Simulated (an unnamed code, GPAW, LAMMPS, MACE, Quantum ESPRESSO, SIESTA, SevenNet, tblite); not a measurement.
# Amorphous 28Y2O3-72Al2O3 (mol %) (90 atoms) in GPAW

Aim: run amorphous 28Y2O3-72Al2O3 (mol %) (90 atoms) in GPAW and see how near its forces come to a plane-wave reference.

Method: the method is named at each step, in GPAW 26.7.0.

## Step 1: Starting point

The cell holds 90 atoms: 10 Y, 26 Al and 54 O. Its edges and angles: a = 10.194 Å, b = 10.194 Å, c = 10.194 Å, α = 90.0°, β = 90.0°, γ = 90.0°. 90 atoms (10 Er, 26 Al, 54 O) placed at random at 4.86 g/cm³, melted at 5000 K for 10 ps at fixed volume with the Morse and Coulomb pair potential with partial charges (Pedone, Malavasi, Menziani, Cormack and Segre, J. Phys. Chem. B 110, 11780 (2006)). Quenched from 5000 K to 300 K at 20 K/ps and fixed volume, held 10 ps at zero pressure, then minimised at fixed cell. Then Er was replaced by Y and the cell scaled by 1.009 (the potential has no terms for the new elements, so the cell is a start for a DFT relaxation).

The yardstick, on the same geometry:

```
method                                           : Kohn-Sham DFT, PBE, PAW, plane waves (unnamed code); cutoff 420 eV, Γ point, fermi-dirac smearing of 0.05 eV; PAW set soft_2
r.m.s. force component                           : 0.4241 eV/Å
longest force                                    : 1.651 eV/Å
pressure                                         : 6.117 GPa
gap (highest filled to lowest empty level) : 4.023 eV
SCF cycles                                       : 9
time                                             : 14 s on 4 threads of Arm Neoverse V1, shared host
CPU time                                         : 55 s
```

## Step 2: PBE, LCAO dzp, h 0.18 Å

Method: Kohn-Sham DFT, PBE, PAW, atomic orbitals (dzp).

File run.py:

```python
import numpy as np
from ase.io import read
from gpaw import GPAW, FermiDirac

atoms = read("structure.xyz")
atoms.calc = GPAW(
    mode="lcao",
    basis="dzp",
    h=0.18,
    xc="PBE",
    kpts={"size": (1, 1, 1), "gamma": True},
    occupations=FermiDirac(0.05),
    maxiter=200,
    symmetry={"point_group": False},
    txt="gpaw.txt",
)
energy = atoms.get_potential_energy(force_consistent=True)
forces = atoms.get_forces()
print(f"energy {energy:.6f} eV")
print("forces (eV/A)")
for i, (a, f) in enumerate(zip(atoms, forces)):
    print(f"{i:4d} {a.symbol:2s} {f[0]:10.5f} {f[1]:10.5f} {f[2]:10.5f}")
print(f"Fermi level {atoms.calc.get_fermi_level():.4f} eV")
for k in range(len(atoms.calc.get_ibz_k_points())):
    for s in range(atoms.calc.get_number_of_spins()):
        e = atoms.calc.get_eigenvalues(kpt=k, spin=s)
        n = np.searchsorted(e, atoms.calc.get_fermi_level())
        print(f"k {k} spin {s} levels about the Fermi level:", np.round(e[max(n - 6, 0):n], 4).tolist(), "|", np.round(e[n:n + 6], 4).tolist())
```

File structure.xyz:

```xyz
90
Lattice="10.19357 0.00000 0.00000 0.00000 10.19357 0.00000 0.00000 0.00000 10.19357" Properties=species:S:1:pos:R:3 pbc="T T T"
Y 7.46761 4.10923 7.05477
Y 5.56844 3.43228 4.81575
Y 6.09433 2.86011 0.39082
Y 7.91266 7.61093 7.31664
Y 3.79649 10.19010 5.35142
Y 7.58616 9.63221 9.79521
Y 9.14649 5.34744 9.74974
Y 7.89951 0.46167 5.56334
Y 10.12150 3.15613 5.28007
Y 2.43687 1.48245 0.56034
Al 2.56246 5.86456 4.50270
Al 0.86961 0.46697 3.84940
Al 5.97384 6.94865 4.83603
Al 9.15372 2.27164 0.01723
Al 1.53362 4.31789 0.86910
Al 7.05201 5.53766 2.61689
Al 9.96065 5.12920 3.03065
Al 4.20943 7.27148 6.79656
Al 0.21926 9.04241 1.72118
Al 3.73309 4.91962 9.20857
Al 2.83493 2.97652 3.63115
Al 9.06453 7.66088 4.13268
Al 0.95473 5.39026 6.93937
Al 4.80555 8.97839 0.26513
Al 2.36165 2.52179 7.81979
Al 2.65532 9.93832 8.16780
Al 4.21331 7.60767 2.95807
Al 7.97983 2.37041 3.07132
Al 1.08857 8.28737 6.09463
Al 6.31369 6.25600 9.81019
Al 2.33637 6.96608 1.20457
Al 10.00173 0.40458 8.01745
Al 5.04969 0.69347 2.73443
Al 0.50968 7.78615 9.12539
Al 5.29138 1.45880 7.57780
Al 7.41236 9.61733 2.66338
O 0.38899 3.28213 0.06147
O 5.25795 4.87242 10.03567
O 4.34165 9.33874 3.38773
O 4.20322 1.79937 3.99027
O 1.68989 3.79833 6.94080
O 5.51064 3.11189 7.10206
O 7.53539 8.59338 4.13828
O 8.01031 1.99193 1.30488
O 0.70162 6.16691 8.50908
O 3.50302 9.84169 9.66972
O 7.76118 2.73188 5.17028
O 3.92870 6.00738 7.89421
O 3.15022 3.23004 9.21764
O 9.56381 7.85496 5.80717
O 3.49823 1.24729 7.23417
O 5.79321 6.72653 3.05369
O 1.60192 9.62293 5.13297
O 9.33466 3.50404 3.08141
O 1.52812 1.13454 8.60439
O 7.45048 5.82675 0.95259
[... 30 atom lines left out ...]
O 8.32539 9.75678 7.57719
O 1.58551 2.00508 4.33298
O 3.55868 4.37416 4.40566
O 0.21559 8.16199 3.23004
```

Command:

```bash
$ OMP_NUM_THREADS=1 python run.py > output.txt
```

Log:

```text
energy -651.622309 eV
forces (eV/A)
   0 Y     0.35850   -0.18459    0.81875
   1 Y    -0.40834    0.09666   -0.18439
   2 Y     0.21879   -0.12447   -0.10019
   3 Y     0.49055   -0.18928   -0.77573
   4 Y     0.29384   -0.28385   -0.33787
   5 Y     0.63810    0.76062    0.34959
   6 Y    -0.08072   -0.76220    0.15450
   7 Y     0.56800    0.33066    0.50624
   8 Y    -0.22685   -0.61462   -0.19014
   9 Y     0.15219   -0.16946    0.67111
  10 Al   -0.18773   -0.08090   -0.08676
  11 Al   -0.27560   -0.59560   -0.23885
  12 Al    0.19475    0.38459   -0.34300
  13 Al   -0.01638    1.04112   -0.02222
  14 Al   -0.71662   -0.00081    0.38013
  15 Al    0.10732   -0.24716    0.65694
  16 Al   -0.21860   -0.37711   -0.04859
  17 Al    0.44118   -0.40570   -0.15768
  18 Al   -0.24013    0.03054    0.84080
  19 Al   -0.11121    0.10386   -0.71073
  20 Al   -0.12357    0.12386   -0.22677
  21 Al   -0.09957    0.44666   -0.29777
  22 Al   -0.34008   -0.02244    0.56243
  23 Al    0.07673    0.13299   -0.14698
[...]
82 O     0.49522    0.91028   -0.40251
  83 O    -0.00410   -0.65112   -1.13902
  84 O    -0.90474    0.08657   -0.09515
  85 O    -0.68279    0.86140   -1.46054
  86 O    -0.22742   -0.56972    0.49607
  87 O     0.02763   -0.14734    0.89002
  88 O     0.66839    0.03940    0.48012
  89 O     1.61767    0.06529   -0.15057
Fermi level 6.1282 eV
k 0 spin 0 levels about the Fermi level: [4.5212, 4.5411, 4.5735, 4.617, 4.6644, 4.7379] | [8.6738, 9.3499, 9.4996, 9.7932, 9.9606, 9.9636]
```

gpaw.txt:

```text
Input parameters:
  mode=LCAO(),
  basis={'default': 'dzp'},
  h=0.18,
  kpts=MonkhorstPack(size=(1, 1, 1), gamma=True),
  maxiter=200,
  occupations=Occupations(name='fermi-dirac', width=0.05, fixmagmom=False),
  symmetry=Symmetry(point_group=False),
  xc=XC(name='PBE')
Unit cell  # Å
| periodic |         x |         y |         z |   lengths |    angles |
|----------|-----------|-----------|-----------|-----------|-----------|
|      yes | 10.193570 |  0.000000 |  0.000000 | 10.193570 | 90.000000 |
|      yes |  0.000000 | 10.193570 |  0.000000 | 10.193570 | 90.000000 |
|      yes |  0.000000 |  0.000000 | 10.193570 | 10.193570 | 90.000000 |
Number of symmetries: 1
Symmetry operations  # r_c * U_cc + t_c -> r_c
|   | kind |            matrix            |
|---|------|------------------------------|
| 0 |  E   |  1, 0, 0,  0, 1, 0,  0, 0, 1 |
BZ-sampling:
  Number of BZ points: 1
  Number of IBZ points: 1
  Monkhorst-Pack size: [1, 1, 1]
  Monkhorst-Pack shift: [0, 0, 0]
[... lines left out ...]
eigensolver:
density mixing:
  MSR1-Mixer
occupation numbers:
  Fermi-Dirac:
    width: 0.0500  # eV
FastPoissonSolver using
    Stencil: 6*3+1=19 point O(h^6) finite-difference Laplacian
xc functional:
  name: PBE with 2 nearest neighbor stencil
interpolation: tri-quintic # 5. degree polynomial
convergence criteria:
- Maximum [total energy] change in last 3 cyles: 0.0005 eV / valence electron
- Maximum integral of absolute [dens]ity change: 0.0001 electrons / valence electron
- Maximum integral of absolute [eigenst]ate change: 4e-08 eV^2 / valence electron
maximum number of iterations: 200
SCF iterations
|iter     |      energy | eigst |  dens |
|---------|-------------|-------|-------|
|iter:   1| -711.149790 |      c|       |
|iter:   2| -695.017387 |      c| -0.80 |
|iter:   3| -651.163900 |      c| -0.85 |
|iter:   4| -651.412869 |      c| -1.43 |
|iter:   5| -651.661299 |      c| -1.70 |
|iter:   6| -651.623199c|      c| -2.32 |
|iter:   7| -651.622471c|      c| -3.10 |
|iter:   8| -651.622329c|      c| -3.47 |
|iter:   9| -651.622308c|      c| -3.90 |
|iter:  10| -651.622309c|      c| -4.33c|
Converged in 10 steps
Energy contributions relative to reference atoms: (reference = -1202808.868475)
Energy contributions:
  Kinetic:         949.280307
  Coulomb:        -866.084904
  Zero:             11.479716
  External:          0.000000
  Xc:             -746.297427
  Entropy:          -0.000000
  Spinorbit:         0.000000
  ----------------------------
  Free energy:    -651.622309
  Extrapolated:   -651.622309
dipole moment: (15.626459, 33.372810, -29.258971)  # |e|*Ang
Fermi level: 6.128
Eigenvalues  # (at kpt = [0.000, 0.000, 0.000])
| band index |      eig [eV] | occ [0-2] |
|------------|---------------|-----------|
|          0 |       -36.113 |     2.000 |
|        ... |               |           |
|        248 |         4.388 |     2.000 |
|        249 |         4.471 |     2.000 |
[...]
|        263 |        10.070 |     0.000 |
|        ... |               |           |
|        311 |        12.882 |     0.000 |
Gap: 3.936 eV
Transition (v -> c):
  (s=0, k=0, n=255, [0.00, 0.00, 0.00]) -> (s=0, k=0, n=256, [0.00, 0.00, 0.00])
No difference between direct/indirect transitions
```

Banners, paths, timers and routine set-up lines are dropped from the logs unmarked, and long logs keep their key lines alone; longer cuts are marked.

Against the reference:

```yaml
r_m_s_force_component: 0.5761 eV/Å
r_m_s_difference_of_force_components: 210.6 meV/Å
longest_difference_of_force_vectors: 647.7 meV/Å
force_difference_over_r_m_s_force: 49.65 %
slope_of_forces_against_the_reference_s: 1.299
correlation_of_force_components: 0.9566
spacing_of_highest_filled_and_lowest_empty_level: 3.936 eV
gap_difference: -0.0867 eV
```

This run lies far from the reference in forces at the same functional.

Length of the force difference by element (eV/Å):

```
element  atoms  mean  most
     Al     26  0.23  0.50
      O     54  0.41  0.65
      Y     10  0.12  0.16
```

Levels nearest the highest filled one (eV from it): -0.22, -0.20, -0.16, -0.12, -0.07, 0.00, 3.94, 4.61, 4.76, 5.06, 5.22, 5.23.

The surroundings of Y7, one of the 10 Y atoms, nearest first, numbered as they follow in the input and with coordinates relative to it.

| atom | x | y | z | distance (Å) | bonds | Fx | Fy | Fz (eV/Å) |
| --- | --- | --- | --- | --- | --- | --- | --- | --- |
| Y7 | 0.00 | 0.00 | 0.00 | 0.00 | 7 | -0.08 | -0.76 | 0.15 |
| O56 | -1.70 | 0.48 | 1.40 | 2.25 | 3 | 0.53 | 0.26 | -1.23 |
| O45 | 1.75 | 0.82 | -1.24 | 2.30 | 3 | 0.36 | -0.22 | 0.61 |
| O61 | 1.36 | 0.16 | 1.88 | 2.33 | 3 | 0.51 | 1.13 | -1.05 |
| O67 | -1.02 | -2.02 | -0.56 | 2.33 | 4 | -0.62 | 0.76 | -0.26 |
| O73 | -1.85 | 0.48 | -1.34 | 2.33 | 4 | 0.70 | -0.12 | -0.33 |
| O76 | -0.15 | 2.40 | -0.43 | 2.45 | 4 | -1.70 | 0.09 | 0.26 |
| O37 | 1.44 | -2.07 | 0.51 | 2.57 | 4 | 0.45 | -0.28 | -0.73 |
| Al34 | 1.56 | 2.44 | -0.62 | 2.96 | 4 | 0.04 | -0.41 | -0.70 |
| Al30 | -2.83 | 0.91 | 0.06 | 2.98 | 4 | -0.54 | 0.08 | 0.57 |
| Al15 | 2.58 | -1.03 | 1.31 | 3.07 | 4 | -0.72 | 0.00 | 0.38 |
| Al14 | 0.01 | -3.08 | 0.46 | 3.11 | 4 | -0.02 | 1.04 | -0.02 |
| O70 | 0.34 | -0.45 | -3.13 | 3.18 | 3 | -0.96 | -0.12 | 0.02 |

Atoms are counted from 1 here, from 0 in the log.

Forces lie 50 % from the reference's.

## Step 3: PBE, LCAO sz(dzp), h 0.18 Å

Method: Kohn-Sham DFT, PBE, PAW, atomic orbitals (sz(dzp)).

run.py: that of step 2 with these lines changed.

```diff
@@ -7,3 +7,3 @@
     mode="lcao",
-    basis="dzp",
+    basis="sz(dzp)",
     h=0.18,
```

structure.xyz is that of step 2.

Log:

```text
energy -585.421755 eV
forces (eV/A)
   0 Y     0.51631    0.25498    0.86842
   1 Y    -0.64604    0.29734    0.05643
   2 Y    -0.29568   -0.04917   -0.09896
   3 Y     0.12371   -0.09685   -1.01237
   4 Y     0.22912   -0.52064   -0.59734
   5 Y     0.67758    0.78559    0.48578
   6 Y    -0.06977   -0.68841    0.15685
   7 Y     0.18158    0.13654    0.46693
   8 Y     0.00427   -0.92501   -0.01141
   9 Y     0.24280   -0.22063    0.83248
  10 Al   -0.16842    0.28658    0.12243
  11 Al    0.34368   -0.49426    0.24207
  12 Al    1.05883    1.01469   -0.71763
  13 Al    0.61081    0.58267    0.29171
  14 Al   -0.21209   -0.31344   -0.06657
  15 Al    0.07066    0.29228    0.58653
  16 Al   -0.51997   -0.05425    0.04747
  17 Al   -0.11726   -0.41267    0.61233
  18 Al   -0.01211   -0.29442   -0.28552
  19 Al   -0.29727    0.25464   -0.81988
  20 Al   -0.20511   -0.09696   -0.44086
  21 Al   -0.26391   -0.16046    0.04418
  22 Al    0.20593    0.07554    0.74351
  23 Al   -0.19719    0.24255   -0.40464
[...]
82 O     0.52296    1.00690   -0.59359
  83 O     0.29058   -1.01974   -1.88781
  84 O    -1.02859    0.05999   -0.16842
  85 O    -1.00636    1.41772   -2.24590
  86 O    -0.50864   -0.65647    0.37681
  87 O    -0.33403    0.12194    1.13268
  88 O     1.24138    0.17070    0.68854
  89 O     1.73380    0.13531    0.00203
Fermi level 7.0674 eV
k 0 spin 0 levels about the Fermi level: [5.4788, 5.5147, 5.5553, 5.5928, 5.6558, 5.71] | [9.1981, 10.1839, 10.3716, 10.5169, 10.7319, 10.7381]
```

gpaw.txt:

```text
Input parameters:
  mode=LCAO(),
  basis={'default': 'sz(dzp)'},
  h=0.18,
  kpts=MonkhorstPack(size=(1, 1, 1), gamma=True),
  maxiter=200,
  occupations=Occupations(name='fermi-dirac', width=0.05, fixmagmom=False),
  symmetry=Symmetry(point_group=False),
  xc=XC(name='PBE')
Unit cell  # Å
| periodic |         x |         y |         z |   lengths |    angles |
[... lines left out ...]
  Fermi-Dirac:
[... lines left out ...]
convergence criteria:
- Maximum [total energy] change in last 3 cyles: 0.0005 eV / valence electron
[... lines left out ...]
Converged in 10 steps
[... lines left out ...]
  Free energy:    -585.421755
  Extrapolated:   -585.421755
dipole moment: (15.833652, 33.585444, -28.984656)  # |e|*Ang
Fermi level: 7.067
Eigenvalues  # (at kpt = [0.000, 0.000, 0.000])
| band index |      eig [eV] | occ [0-2] |
|------------|---------------|-----------|
|          0 |       -35.276 |     2.000 |
|        ... |               |           |
|        248 |         5.344 |     2.000 |
|        249 |         5.432 |     2.000 |
[...]
|        263 |        10.862 |     0.000 |
|        ... |               |           |
|        311 |        13.958 |     0.000 |
Gap: 3.488 eV
Transition (v -> c):
  (s=0, k=0, n=255, [0.00, 0.00, 0.00]) -> (s=0, k=0, n=256, [0.00, 0.00, 0.00])
No difference between direct/indirect transitions
```

Numbers from this run, and their distance from the reference:

```yaml
r_m_s_force_component: 0.7752 eV/Å
r_m_s_difference_of_force_components: 489.9 meV/Å
longest_difference_of_force_vectors: 1621 meV/Å
force_difference_over_r_m_s_force: 115.5 %
slope_of_forces_against_the_reference_s: 1.504
correlation_of_force_components: 0.8225
spacing_of_highest_filled_and_lowest_empty_level: 3.488 eV
gap_difference: -0.5345 eV
```

This is a coarse setting, run to see what it loses.

Against the first run (50 %), the force difference from the reference is 116 %, with 450 basis functions against 1330: the smaller basis costs accuracy.

## Step 4: RPBE, LCAO dzp, h 0.18 Å

Method: Kohn-Sham DFT, RPBE, PAW, atomic orbitals (dzp).

run.py: that of step 3 with these lines changed.

```diff
@@ -7,5 +7,5 @@
     mode="lcao",
-    basis="sz(dzp)",
+    basis="dzp",
     h=0.18,
-    xc="PBE",
+    xc="RPBE",
     kpts={"size": (1, 1, 1), "gamma": True},
```

structure.xyz is that of step 3.

Log:

```text
energy -617.561300 eV
forces (eV/A)
   0 Y     0.35908   -0.23349    0.82313
   1 Y    -0.42729    0.08597   -0.18215
   2 Y     0.21427   -0.10134   -0.10423
   3 Y     0.51083   -0.21248   -0.81038
   4 Y     0.29349   -0.29676   -0.35686
   5 Y     0.61713    0.77031    0.34985
   6 Y    -0.05698   -0.79086    0.15458
   7 Y     0.59408    0.30124    0.51645
   8 Y    -0.23766   -0.60772   -0.19172
   9 Y     0.12554   -0.18925    0.68510
  10 Al   -0.17532   -0.06927   -0.04985
  11 Al   -0.26693   -0.65127   -0.24966
  12 Al    0.24176    0.44574   -0.39213
  13 Al   -0.00391    1.06932   -0.01522
  14 Al   -0.70805   -0.00883    0.35895
  15 Al    0.11839   -0.27092    0.71745
  16 Al   -0.21964   -0.36082   -0.05141
  17 Al    0.43679   -0.45080   -0.17174
  18 Al   -0.24808    0.05381    0.82366
  19 Al   -0.13455    0.09779   -0.75090
  20 Al   -0.11952    0.14543   -0.23870
  21 Al   -0.11238    0.45439   -0.30010
  22 Al   -0.32767   -0.02388    0.53300
  23 Al    0.09688    0.19735   -0.15462
[...]
82 O     0.50568    0.92685   -0.41115
  83 O     0.02458   -0.72056   -1.17832
  84 O    -0.96168    0.10058   -0.11377
  85 O    -0.71831    0.91273   -1.51765
  86 O    -0.26742   -0.55117    0.49962
  87 O     0.04073   -0.15402    0.95074
  88 O     0.73165    0.06676    0.51868
  89 O     1.74767    0.02286   -0.12737
Fermi level 6.2216 eV
k 0 spin 0 levels about the Fermi level: [4.685, 4.7036, 4.7337, 4.7802, 4.8259, 4.9009] | [8.9645, 9.5731, 9.7167, 10.0218, 10.1789, 10.1977]
```

gpaw.txt:

```text
Input parameters:
  mode=LCAO(),
  basis={'default': 'dzp'},
  h=0.18,
  kpts=MonkhorstPack(size=(1, 1, 1), gamma=True),
  maxiter=200,
  occupations=Occupations(name='fermi-dirac', width=0.05, fixmagmom=False),
  symmetry=Symmetry(point_group=False),
  xc=XC(name='RPBE')
Unit cell  # Å
| periodic |         x |         y |         z |   lengths |    angles |
[... lines left out ...]
  Fermi-Dirac:
[... lines left out ...]
convergence criteria:
- Maximum [total energy] change in last 3 cyles: 0.0005 eV / valence electron
[... lines left out ...]
Converged in 10 steps
[... lines left out ...]
  Free energy:    -617.561300
  Extrapolated:   -617.561300
dipole moment: (15.582924, 33.425913, -29.304648)  # |e|*Ang
Fermi level: 6.222
Eigenvalues  # (at kpt = [0.000, 0.000, 0.000])
| band index |      eig [eV] | occ [0-2] |
|------------|---------------|-----------|
|          0 |       -36.060 |     2.000 |
|        ... |               |           |
|        248 |         4.551 |     2.000 |
|        249 |         4.632 |     2.000 |
[...]
|        263 |        10.294 |     0.000 |
|        ... |               |           |
|        311 |        13.110 |     0.000 |
Gap: 4.064 eV
Transition (v -> c):
  (s=0, k=0, n=255, [0.00, 0.00, 0.00]) -> (s=0, k=0, n=256, [0.00, 0.00, 0.00])
No difference between direct/indirect transitions
```

Against the reference:

- r.m.s. force component: 0.6017 eV/Å
- r.m.s. difference of force components: 244.3 meV/Å
- longest difference of force vectors: 774.8 meV/Å
- force difference over r.m.s. force: 57.59 %
- slope of forces against the reference's: 1.341
- correlation of force components: 0.9449
- gap (highest filled to lowest empty level): 4.064 eV
- gap difference: 0.041 eV

Against the first run (50 %), the force difference from the reference is 58 %; the model has changed, so this is no error of the program alone.

(Part 1 of 2 ends here.)

[Also dropped from logs without a mark: logging warnings of Python, and SIESTA's first energy breakdown and zero terms.]

[Logs are printed without paths, hosts, clocks, repeated set-up lines and the standing remarks that a program may print on its own settings, such as how far it seeks lower states.]

[Hosts, paths, dates, database ids (printed as entryN), source tags and the programs' standing remarks are cut or masked in the printed files.]

[This study's Quantum ESPRESSO runs used version 7.5.]
